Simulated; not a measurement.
# V_O-Zn_Mg in MgO (Fm-3m), charge +1

How does the lattice of MgO (Fm-3m) respond to V_O-Zn_Mg at charge +1, and which states lie at the filling edge? The model is a cell of 54 host atoms with 1 site emptied and Zn put on another atom's site.

Main program and level: unnamed code; plane-wave PAW DFT, r2SCAN; relaxation and single points of a defect supercell at fixed charge in a uniform background.

## 1. Starting point

The cell holds 53 atoms: 26 Mg, 26 O and 1 Zn. Cell: a = 8.925 Å, b = 8.925 Å, c = 8.925 Å, α = 60.0°, β = 60.0°, γ = 60.0°. It derives from MgO (space group Fm-3m). Nearest the centre at fractional (0.417, 0.583, 0.583): Zn34 at 1.05 Å, Mg28 at 2.35 Å, Mg32 at 2.35 Å, O12 at 2.35 Å, Mg46 at 2.35 Å, Mg50 at 2.35 Å, O29 at 2.35 Å, O16 at 2.35 Å. The cell carries charge +1.

Coordinates:

```xyz
53
Lattice="0.0000 6.3112 6.3112 6.3112 0.0000 6.3112 6.3112 6.3112 0.0000" Properties=species:S:1:pos:R:3 pbc="T T T"
Mg    0.0000    0.0000    0.0000
O     2.1037    2.1037    2.1037
Mg    2.1037    2.1037    0.0000
O     4.2075    4.2075    2.1037
Mg    4.2075    4.2075    0.0000
O     6.3112    6.3112    2.1037
Mg    2.1037    0.0000    2.1037
O     4.2075    2.1037    4.2075
Mg    4.2075    2.1037    2.1037
O     6.3112    4.2075    4.2075
Mg    6.3112    4.2075    2.1037
O     8.4150    6.3112    4.2075
Mg    4.2075    0.0000    4.2075
O     6.3112    2.1037    6.3112
Mg    6.3112    2.1037    4.2075
O     8.4150    4.2075    6.3112
Mg    8.4150    4.2075    4.2075
O    10.5187    6.3112    6.3112
Mg    0.0000    2.1037    2.1037
O     2.1037    4.2075    4.2075
Mg    2.1037    4.2075    2.1037
O     4.2075    6.3112    4.2075
Mg    4.2075    6.3112    2.1037
O     6.3112    8.4150    4.2075
Mg    2.1037    2.1037    4.2075
O     4.2075    4.2075    6.3112
Mg    4.2075    4.2075    4.2075
Mg    6.3112    6.3112    4.2075
O     8.4150    8.4150    6.3112
Mg    4.2075    2.1037    6.3112
O     6.3112    4.2075    8.4150
Mg    6.3112    4.2075    6.3112
O     8.4150    6.3112    8.4150
Zn    8.4150    6.3112    6.3112
O    10.5187    8.4150    8.4150
Mg    0.0000    4.2075    4.2075
O     2.1037    6.3112    6.3112
Mg    2.1037    6.3112    4.2075
O     4.2075    8.4150    6.3112
Mg    4.2075    8.4150    4.2075
O     6.3112   10.5187    6.3112
Mg    2.1037    4.2075    6.3112
O     4.2075    6.3112    8.4150
Mg    4.2075    6.3112    6.3112
O     6.3112    8.4150    8.4150
Mg    6.3112    8.4150    6.3112
O     8.4150   10.5187    8.4150
Mg    4.2075    4.2075    8.4150
O     6.3112    6.3112   10.5187
Mg    6.3112    6.3112    8.4150
O     8.4150    8.4150   10.5187
Mg    8.4150    8.4150    8.4150
O    10.5187   10.5187   10.5187
```

Screening for the image-charge correction: ε∞ = 3.24, ε0 = 10.37, from a response run on this crystal (DFPT, PBEsol) at that run's own cell.

The cell's shortest repeat is 8.9 Å.

The total moment is held at 1 μB.

## 2. Geometry, r2SCAN

Random displacements of about 0.05 Å break the site symmetry at the start, so that the relaxation can reach a distorted minimum if there is one. Forces are taken at one point at (¼, ¼, ¼). The cell holds 1 electron fewer than the neutral one, with a uniform background that keeps it neutral on the whole. The electron count is odd, so at least one spin is unpaired; this run locks the moment at 1 μB.

qp1_M1.relax/input.yaml

```yaml
crystal:
  lattice:
    - [0.0, 2.10374764, 2.10374764]
    - [2.10374764, 0.0, 2.10374764]
    - [2.10374764, 2.10374764, 0.0]
  atoms:
    - { symbol: Mg, position: [0.0, 0.0, 0.0] }
    - { symbol: O, position: [0.5, 0.5, 0.5] }
  supercell: [3, 3, 3]
  defects: [{ vacancy: 27 }, { substitution: { at: 34, symbol: Zn } }]
total_charge: 1
basis:
  ecutwfc: 500
  xc_grid: 2
hamiltonian:
  xc: r2scan
  pseudopotentials: { kind: paw, paw: { folder: soft_1 } }
kpoints:
  mp_grid: { grid: [1, 1, 1], shift: [0.25, 0.25, 0.25] }
magnetization:
  spin_polarized: true
  initial_magnetization: 1
  spin_locking: { lock_magnetization: hard }
scf:
  occupations: { method: fixed }
  max_iter: 60
output:
  forces: true
  charged_corrections:
    epsilon: 3.24
    static_epsilon: 10.37
    defect_position: [0.416667, 0.583333, 0.583333]
relax:
  f_tol: 0.02
  max_steps: 80
  random_displacement: { amplitude: 0.05, seed: 3540 }
checkpoint:
  write: "../qp1_M1.relax.run"
  compress: false
  write_wavefunctions: true
  write_every: 100000
```

Command:

```console
dft run input.yaml --threads 4 --pin off --max-ram 15073MiB --backend cpu --events-out ev --progress --plain --runs-dir out
```

Numbers of over 12 decimals in the logs are rounded to 6 here.

What it wrote:

```text
[... repeated set-up lines and file paths are left out, and long positions are rounded to six places ...]
Warning: This run holds its total moment fixed (magnetization.spin_locking.lock_magnetization: hard) and mixes its density by anderson or broyden (scf.mixing.algorithm, typed or taken by auto). [...]
Engine: dft, aarch64-unknown-linux-gnu
Pseudopotentials: kind: paw
Pseudopotential: Mg, paw, valence charge 10, recommended cutoff 500 eV (meta_gga), soft_1/Mg.paw
Pseudopotential: O, paw, valence charge 6, recommended cutoff 500 eV (meta_gga), soft_1/O.paw
Pseudopotential: Zn, paw, valence charge 12, recommended cutoff 500 eV (meta_gga), soft_1/Zn.paw
Functional definition: r2SCAN
  parameter k0 = 0.174
  parameter k1 = 0.065
  parameter a1 = 4.9479
  exchange = r2scan_x(k0 = k0, k1 = k1, a1 = a1)
  correlation = r2scan_c
Crystal: 53 atoms, lattice volume = 502.776 Å³
Basis set: ecut = 500 eV, 12675 PW (Γ), exchange–correlation on 144×144×144 points (8 copies of the dense FFT grid, shifted against one another)
Bands: 267, of which v1, the nominal top of the filled ones, is band 214 counted from 1 (213 counted from 0)
Symmetry: 1 space group operations
k-points: 1
Non-local potential: Mg, projectors of the file, l = 0: 3, l = 1: 2, l = 2: 1
Non-local potential: O, projectors of the file, l = 0: 2, l = 1: 2, l = 2: 1
Non-local potential: Zn, projectors of the file, l = 0: 2, l = 1: 2, l = 2: 3, l = 3: 1
PAW form: soft (Blöchl's): semilocal exchange-correlation on the pseudo side does not see the compensation charge
PAW frozen core: Mg, regenerated for the run's functional (the file was generated under x = pbe(κ = 0.804, μ = 0.219515), c = pbe(β = 0.066725))
PAW frozen core: O, regenerated for the run's functional (the file was generated under x = pbe(κ = 0.804, μ = 0.219515), c = pbe(β = 0.066725))
PAW frozen core: Zn, regenerated for the run's functional (the file was generated under x = pbe(κ = 0.804, μ = 0.219515), c = pbe(β = 0.066725))
PAW one-centre angular grid: Mg, 302 points (default); XC on 224 Gauss nodes
PAW one-centre angular grid: O, 302 points (default); XC on 160 Gauss nodes
PAW one-centre angular grid: Zn, 590 points (default); XC on 160 Gauss nodes
Initial density: superposition of atomic densities (chi_scale 0.1, normalization cell, long waves kept (reshape's long-wave potential 0.29 eV rms))
Starting moments: Σ|m| = 1 μB on 53 of 53 sites
Initial wavefunctions: pseudopotential atomic-orbital guess
Functional: x = r2scan, c = r2scan; τ floored in thin density (d = 2e-4 eV/Å³)
SCF iter   1: F=—  HF=-68277.296736 eV  |F-HF|=—  |Δ(HF+E_count)|=         —  Δρ=4.53e-2 (↑4.17e-2 ↓4.53e-2)  dr2=2.00e1  dr2_τ=4.33e-1  dr2_m=7.27e-2  M=1.000 μB ∫|m|=1.053 μB  β_m=1.20  ethr=3.10e-3  ⟨swp⟩=4.0  Hψ=1540  notcnv=0  defer=102
preconditioner: auto → Resta (q_TF=auto, 2.655 Å⁻¹)  ε∞=3.1  [insulator: Δε(μ)=1.723 eV  Ē_g=16.787 eV  n_scr=168 (ndim 8)  ℏωp=24.5 eV  f_vac=0.000  ε∞_Penn≈3.1]
spin=Collinear: Resta preconditioning applied to the charge; magnetization (m = ρ↑ − ρ↓) channel mixes plain (no charge-response kernel on spin).
SCF iter   2: F=—  HF=-68282.319441 eV  |F-HF|=—  |Δ(HF+E_count)|=    5.02e0  Δρ=2.98e-2 (↑2.98e-2 ↓2.92e-2)  dr2=1.00e1  dr2_τ=8.37e-2  dr2_m=1.83e-3  M=1.000 μB ∫|m|=1.126 μB  β_m=1.20  ethr=3.10e-3  ⟨swp⟩=3.0  Hψ=1006  notcnv=0  defer=102  κ⁻¹=1.0e0(r=1)
SCF iter   3: F=—  HF=-68285.937368 eV  |F-HF|=—  |Δ(HF+E_count)|=    3.62e0  Δρ=1.00e-2 (↑9.07e-3 ↓1.00e-2)  dr2=1.22e0  dr2_τ=2.20e-2  dr2_m=7.82e-3  M=1.000 μB ∫|m|=1.100 μB  β_m=1.20  ethr=2.35e-3  ⟨swp⟩=2.0  Hψ=956  notcnv=0  defer=98  κ⁻¹=8.7e-2(r=2)
SCF iter   4: F=—  HF=-68286.976276 eV  |F-HF|=—  |Δ(HF+E_count)|=    1.04e0  Δρ=4.53e-3 (↑4.46e-3 ↓4.53e-3)  dr2=1.82e-1  dr2_τ=3.70e-3  dr2_m=2.13e-3  M=1.000 μB ∫|m|=1.094 μB  β_m=1.20  ethr=2.87e-4  ⟨swp⟩=3.5  Hψ=954  notcnv=0  defer=103  κ⁻¹=1.5e-2(r=3)
SCF iter   5: F=—  HF=-68287.094859 eV  |F-HF|=—  |Δ(HF+E_count)|=   1.19e-1  Δρ=2.31e-3 (↑2.31e-3 ↓2.11e-3)  dr2=4.09e-2  dr2_τ=7.13e-4  dr2_m=7.50e-4  M=1.000 μB ∫|m|=1.091 μB  β_m=1.20  ethr=4.26e-5  ⟨swp⟩=3.0  Hψ=871  notcnv=0  defer=103  κ⁻¹=3.6e-3(r=4)
SCF iter   6: F=—  HF=-68287.118058 eV  |F-HF|=—  |Δ(HF+E_count)|=   2.32e-2  Δρ=6.84e-4 (↑6.13e-4 ↓6.84e-4)  dr2=4.04e-3  dr2_τ=8.03e-5  dr2_m=8.11e-5  M=1.000 μB ∫|m|=1.091 μB  β_m=1.20  ethr=9.57e-6  ⟨swp⟩=3.0  Hψ=1006  notcnv=0  defer=103  κ⁻¹=8.4e-4(r=5)
SCF iter   7: F=—  HF=-68287.123603 eV  |F-HF|=—  |Δ(HF+E_count)|=   5.55e-3  Δρ=3.62e-4 (↑3.54e-4 ↓3.62e-4)  dr2=9.31e-4  dr2_τ=3.32e-5  dr2_m=1.94e-6  M=1.000 μB ∫|m|=1.091 μB  β_m=1.20  ethr=9.47e-7  ⟨swp⟩=3.0  Hψ=867  notcnv=0  defer=103  κ⁻¹=3.2e-5(r=6)
SCF iter   8: F=—  HF=-68287.125931 eV  |F-HF|=—  |Δ(HF+E_count)|=   2.33e-3  Δρ=1.43e-4 (↑1.43e-4 ↓1.41e-4)  dr2=1.37e-4  dr2_τ=5.58e-6  dr2_m=2.17e-6  M=1.000 μB ∫|m|=1.091 μB  β_m=1.20  ethr=2.18e-7  ⟨swp⟩=2.0  Hψ=867  notcnv=0  defer=103  κ⁻¹=1.2e-5(r=7)
SCF iter   9: F=—  HF=-68287.126335 eV  |F-HF|=—  |Δ(HF+E_count)|=   4.04e-4  Δρ=7.47e-5 (↑7.35e-5 ↓7.47e-5)  dr2=4.91e-5  dr2_τ=5.18e-7  dr2_m=1.00e-7  M=1.000 μB ∫|m|=1.091 μB  β_m=1.20  ethr=3.21e-8  ⟨swp⟩=2.0  Hψ=865  notcnv=0  defer=103  κ⁻¹=1.2e-6(r=8)
SCF iter  10: F=—  HF=-68287.126381 eV  |F-HF|=—  |Δ(HF+E_count)|=   4.65e-5  Δρ=3.65e-5 (↑3.29e-5 ↓3.65e-5)  dr2=1.24e-5  dr2_τ=8.78e-8  dr2_m=1.11e-7  M=1.000 μB ∫|m|=1.091 μB  β_m=1.20  ethr=1.15e-8  ⟨swp⟩=2.0  Hψ=601  notcnv=0  defer=103  κ⁻¹=5.2e-7(r=8)
SCF iter  11: F=-68287.126380 eV  HF=-68287.126381 eV  |F-HF|=1.47e-6  |Δ(HF+E_count)|=   4.22e-7  Δρ=1.09e-5 (↑1.09e-5 ↓1.04e-5)  dr2=1.49e-6  dr2_τ=1.62e-8  dr2_m=2.10e-8  M=1.000 μB ∫|m|=1.091 μB  ethr=2.34e-9  ⟨swp⟩=4.0  Hψ=1268  notcnv=0
SCF 1 converged in 11 iterations: F = -68287.126380 eV  dr2 = 1.49e-6
  greatest PAW one-centre occupation: 1.000 electrons in one spin orbital (limit 2), on the Mg atom at site 22 (counted from 0), in its partial waves of l = 0
relax step   1: F+E_penalty+E_count = -68287.12637954 eV  Δ(F+E_penalty+E_count) = +0.000e0 eV  max|allowed force component| = 1.448e0 eV/Å  Δτ_max = 0.0000 Å  (11 SCF iters, dr2 threshold 1.00e-5 eV, accepted)
[... the SCF cycles and remarks between the steps are left out from here to the last step ...]
relax step   2: F+E_penalty+E_count = -68287.90384212 eV  Δ(F+E_penalty+E_count) = -7.775e-1 eV  max|allowed force component| = 5.637e-1 eV/Å  Δτ_max = 0.0868 Å  (7 SCF iters, dr2 threshold 1.00e-4 eV, accepted)
relax step   3: F+E_penalty+E_count = -68288.18483308 eV  Δ(F+E_penalty+E_count) = -2.810e-1 eV  max|allowed force component| = 6.364e-2 eV/Å  Δτ_max = 0.0527 Å  (8 SCF iters, dr2 threshold 1.99e-5 eV, accepted)
relax step   4: F+E_penalty+E_count = -68288.18535452 eV  Δ(F+E_penalty+E_count) = -5.214e-4 eV  max|allowed force component| = 2.123e-2 eV/Å  Δτ_max = 0.0086 Å  (8 SCF iters, accepted)
SCF iter   1: F=—  HF=-68288.184924 eV  |F-HF|=—  |Δ(HF+E_count)|=         —  Δρ=1.06e-4 (↑1.04e-4 ↓1.06e-4)  dr2=1.19e-4  dr2_τ=3.47e-4  dr2_m=7.35e-7  M=1.000 μB ∫|m|=1.083 μB  β_m=1.20  ethr=5.38e-7  ⟨swp⟩=5.0  Hψ=961  notcnv=0  defer=103
SCF iter   2: F=—  HF=-68288.184908 eV  |F-HF|=—  |Δ(HF+E_count)|=   1.60e-5  Δρ=7.26e-5 (↑7.26e-5 ↓7.25e-5)  dr2=5.57e-5  dr2_τ=8.74e-7  dr2_m=1.29e-7  M=1.000 μB ∫|m|=1.083 μB  β_m=1.20  ethr=2.79e-8  ⟨swp⟩=2.0  Hψ=792  notcnv=0  defer=103  κ⁻¹=1.0e0(r=1)
SCF iter   3: F=—  HF=-68288.185464 eV  |F-HF|=—  |Δ(HF+E_count)|=   5.56e-4  Δρ=4.30e-5 (↑4.28e-5 ↓4.30e-5)  dr2=1.99e-5  dr2_τ=3.23e-7  dr2_m=6.30e-8  M=1.000 μB ∫|m|=1.083 μB  β_m=1.20  ethr=1.30e-8  ⟨swp⟩=2.0  Hψ=527  notcnv=0  defer=98  κ⁻¹=2.6e-2(r=2)
SCF iter   4: F=—  HF=-68288.185467 eV  |F-HF|=—  |Δ(HF+E_count)|=   3.13e-6  Δρ=7.82e-6 (↑7.48e-6 ↓7.82e-6)  dr2=7.94e-7  dr2_τ=1.10e-8  dr2_m=2.23e-8  M=1.000 μB ∫|m|=1.083 μB  β_m=1.20  ethr=4.65e-9  ⟨swp⟩=2.0  Hψ=829  notcnv=0  defer=98  κ⁻¹=1.7e-3(r=3)
SCF iter   5: F=—  HF=-68288.185467 eV  |F-HF|=—  |Δ(HF+E_count)|=   3.35e-7  Δρ=5.32e-6 (↑5.32e-6 ↓5.25e-6)  dr2=4.10e-7  dr2_τ=4.93e-9  dr2_m=8.92e-10  M=1.000 μB ∫|m|=1.083 μB  β_m=1.20  ethr=1.86e-10  ⟨swp⟩=2.0  Hψ=573  notcnv=0  defer=98  κ⁻¹=2.0e-4(r=4)
SCF iter   6: F=—  HF=-68288.185467 eV  |F-HF|=—  |Δ(HF+E_count)|=   1.51e-7  Δρ=2.02e-6 (↑1.69e-6 ↓2.02e-6)  dr2=5.00e-8  dr2_τ=6.79e-10  dr2_m=1.07e-9  M=1.000 μB ∫|m|=1.083 μB  β_m=1.20  ethr=2.34e-11  ⟨swp⟩=2.0  Hψ=1565  notcnv=0  κ⁻¹=4.2e-5(r=5)
SCF iter   7: F=-68288.185467 eV  HF=-68288.185467 eV  |F-HF|=3.32e-9  |Δ(HF+E_count)|=   1.00e-8  Δρ=6.64e-7 (↑6.64e-7 ↓6.23e-7)  dr2=6.13e-9  dr2_τ=1.10e-10  dr2_m=1.20e-10  M=1.000 μB ∫|m|=1.083 μB  ethr=1.17e-11  ⟨swp⟩=3.0  Hψ=1136  notcnv=0
SCF 5 converged in 7 iterations: F = -68288.185467 eV  dr2 = 6.13e-9
relax step   5: F+E_penalty+E_count = -68288.18546728 eV  Δ(F+E_penalty+E_count) = -1.128e-4 eV  max|allowed force component| = 6.974e-3 eV/Å  Δτ_max = 0.0027 Å  (7 SCF iters, accepted)
NSCF: frozen V_eff on 1 k-points
the band table was solved once a step of the walk had ended and its energy, with any forces and stress, was formed, with the checks that follow a solve (2232 applications of the Hamiltonian). They found nothing against the state; [...]
iter 1 solved again at ethr=1.43e-12 eV; its pass at ethr=3.10e-3 eV (dr2=6.10e-9 eV) is discarded
SCF iter   1: F=—  HF=-68288.185467 eV  |F-HF|=—  |Δ(HF+E_count)|=         —  Δρ=6.63e-7 (↑6.63e-7 ↓6.22e-7)  dr2=6.11e-9  dr2_τ=1.10e-10  dr2_m=1.20e-10  M=1.000 μB ∫|m|=1.083 μB  β_m=1.20  ethr=1.43e-12  ⟨swp⟩=2.0  Hψ=1649  notcnv=0
SCF iter   2: F=-68288.185467 eV  HF=-68288.185467 eV  |F-HF|=2.30e-9  |Δ(HF+E_count)|=   2.14e-9  Δρ=4.48e-7 (↑4.45e-7 ↓4.48e-7)  dr2=3.19e-9  dr2_τ=4.37e-11  dr2_m=4.79e-12  M=1.000 μB ∫|m|=1.083 μB  ethr=1.43e-12  ⟨swp⟩=2.0  Hψ=952  notcnv=0
SCF 6 converged in 2 iterations: F = -68288.185467 eV  dr2 = 3.19e-9
NSCF: frozen V_eff on 1 k-points
the band table was solved once a step of the walk had ended and its energy, with any forces and stress, was formed, with the checks that follow a solve (1563 applications of the Hamiltonian). They found nothing against the state; [...]
SCF converged after 2 iterations
Stability not checked: this state was not tested for a lower state beside it, because the mixer in use, unlike msr1, does not test its closes by its own steps (another_mixer; see scf.mixing.algorithm and scf.lower_state_search)
Magnetization: 1.0000 μB (214.0000 up, 213.0000 down)
Absolute magnetization: 1.0807 μB (∫|ρ↑−ρ↓|, with the PAW one-centre terms)
Spin contamination: 0.0024 ħ² per cell (⟨S²⟩ above its minimum at these occupations)
Per-site moments (μB) at R_I (Å): [(-2.0753185458104148e-5, 0.861252), (0.00045415, 0.866230), (0.00131277, 0.863213), [... 50 left out ...]
Free energy (F): -68288.185467 eV
Harris-Foulkes:  -68288.185467 eV  (|F-HF|=2.30e-9)
Internal energy: -68288.185467 eV  (E = F + TS)
E sigma→0 (E₀):  -68288.185467 eV
Fermi energy:    9.484754 (↑ 9.484754, ↓ 7.694483) eV
--- Per-component energies (eV) ---
  E_band       = -8111.035611
  E_kinetic    = 6490.733874
  E_local      = -46421.685357  (includes V_loc(G=0)·N_el)
  E_nonlocal   = 7243.761334
  E_hartree    = 15596.582132
  E_xc         = -2625.361683
  E_vxc        = -3732.411018  (∫ρ·V_xc dr)
  E_paw        = -14118.225951  (= ΣΔE_a)
  E_vpaw       = -3122.205738  (= ΣTr[D̂ρ^β])
  E_aug_tail   = 0.007289  (compensation charges beyond the density's cutoff)
  E_vtau       = 237.600539  (kinetic-family band-sum trace: ∫τ·v_τ [+ j·A + Jᵃ·Aᵃ] dr)
  E_ewald      = -34452.302609
  E_core_change = -1.694496  (= ΣΔE_core)
  E_smearing   = -0.000000  (= −TS)
  E_closure    = -0.000000  (closes the sum)
  E_deformation_potential = 18.126379  (in the stress; not in F)
  Σ components = -68288.185467   (vs F -68288.185467, Δ=0.00e0)
--- Forces (eV/Å), atoms counted from 1 ---
  atom   1  Mg     0.00041382     0.00024485     0.00009236
  atom   2  O      0.00049455     0.00010956    -0.00008150
  [... 9 atoms left out ...]
  atom  12  O      0.00040112    -0.00643070    -0.00057757
  [... 3 atoms left out ...]
  atom  16  O      0.00063707    -0.00031908    -0.00703453
  [... 8 atoms left out ...]
  atom  25  Mg     0.00090848     0.00150077    -0.00132436
  [... 2 atoms left out ...]
  atom  28  Mg     0.00123833    -0.00050893    -0.00081306
  atom  29  O      0.00108647    -0.00002435     0.00656367
  [... 2 atoms left out ...]
  atom  32  Mg     0.00150668    -0.00069534    -0.00069861
  atom  33  O      0.00119519     0.00704687     0.00005312
  atom  34  Zn    -0.00000785    -0.00050550    -0.00044227
  [... 11 atoms left out ...]
  atom  46  Mg     0.00159656     0.00106230     0.00044020
  [... 3 atoms left out ...]
  atom  50  Mg     0.00192114     0.00057284     0.00096527
  [... 3 atoms left out ...]
  max |Σ_I F_I| component: 3.42e-2 eV/Å
--- Charged-cell corrections in eV (Makov–Payne, q = +1.000 e, ε = 10.370) ---
  F (periodic)     = -68288.185467  (uncorrected; the corrections below are reported, never added to it)
  E_corr1          = +0.252188  (monopole, q²α_M/2εL)
  F Makov-Payne    = -68287.933279  (F + E_corr1; no measured alignment; for a localised charge, not one spread in a band: unchecked)
  no potential alignment in this run, which stands beside a crystal: run the host's input off dft write-host-input, and read the two finished runs by dft place-levels (neither reads a slab, a wire or a sheet, whose cell leaves a vacuum)
--- Band table (eV) ---
  k-point 0 ↑: bands = ["-67.4574", "-67.4566", "-67.4545", "-67.4536", [... 259 left out ...] "21.0447", "21.0826", "21.2447", "21.3154"]
  k-point 0 ↓: bands = ["-67.4511", "-67.4503", "-67.4481", "-67.4473", [... 259 left out ...] "21.0672", "21.1010", "21.2556", "21.3277"]
--- Relaxed structure (5 steps of the walk, 5 accepted, 0 SCFs on fresh bases) ---
  F+E_penalty+E_count = -68288.18546728 eV   max|allowed force component| = 6.974e-3 eV/Å
  atoms:
    - { symbol: Mg, position: [-0.000472, 0.000332, 0.000658] }
    - { symbol: O, position: [0.165556, 0.167096, 0.167418] }
    [... 9 atoms left out ...]
    - { symbol: O, position: [0.165823, 0.498434, 0.834217] }
    [... 3 atoms left out ...]
    - { symbol: O, position: [0.165826, 0.833896, 0.498749] }
    [... 8 atoms left out ...]
    - { symbol: Mg, position: [0.332306, 0.333826, 0.001613] }
    [... 2 atoms left out ...]
    - { symbol: Mg, position: [0.324110, 0.326283, 0.676030] }
    - { symbol: O, position: [0.501705, 0.498441, 0.834232] }
    [... 2 atoms left out ...]
    - { symbol: Mg, position: [0.324109, 0.675713, 0.326595] }
    - { symbol: O, position: [0.501703, 0.833907, 0.498763] }
    - { symbol: Zn, position: [0.330814, 0.668920, 0.669240] }
    [... 11 atoms left out ...]
    - { symbol: Mg, position: [0.673570, 0.326436, 0.676036] }
    [... 3 atoms left out ...]
    - { symbol: Mg, position: [0.673577, 0.675717, 0.326750] }
    [... 3 atoms left out ...]
```

Wall time 2.2 min (4 threads of Arm Neoverse V2, shared host); peak memory 2.4 GiB.

The steps of the relaxation:

```
step  energy less that of the first step (eV)  largest force component (eV/Å)
   1                                   0.0000                          1.4477
   2                                  -0.7775                          0.5637
   3                                  -1.0585                          0.0636
   4                                  -1.0590                          0.0212
   5                                  -1.0591                          0.0070
```

The atoms that moved most (Å, from the sites as typed, ahead of the random displacement, the mean shift of all atoms taken out):

```
atom      dx      dy      dz  length
Mg32   0.006  -0.102   0.000   0.102
Mg28   0.006   0.000  -0.102   0.102
Mg50   0.007   0.001   0.101   0.102
Mg44  -0.102   0.000   0.000   0.102
Mg46   0.007   0.101   0.001   0.102
 O22   0.024   0.000   0.023   0.033
 O26   0.024   0.023   0.000   0.033
 O39   0.023  -0.022   0.000   0.032
```

The largest force component ends at 0.0070 eV/Å, within the tolerance of 0.02 eV/Å. The energy fell by 1.06 eV, counted from the randomly displaced start.

Neighbours of the ideal centre at the end:

```
atom  distance (Å)
Zn34         1.082
 O16         2.362
 O33         2.363
 O12         2.364
 O29         2.365
Mg50         2.436
Mg32         2.436
Mg46         2.438
Mg28         2.438
```

(Continued in part 2 of 2.)

[Logs are printed without paths, hosts, clocks, repeated set-up lines and the standing remarks that a program may print on its own settings, such as how far it seeks lower states.]

[Hosts, paths, dates, database ids (printed as entryN), source tags and the programs' standing remarks are cut or masked in the printed files.]

[A defect's name tells the site on which it was built; relaxed atoms can leave that site.]

[For some hosts the program warned that the k-mesh of the response run may be too coarse for force constants and the static dielectric constant; such warnings are not shown here.]
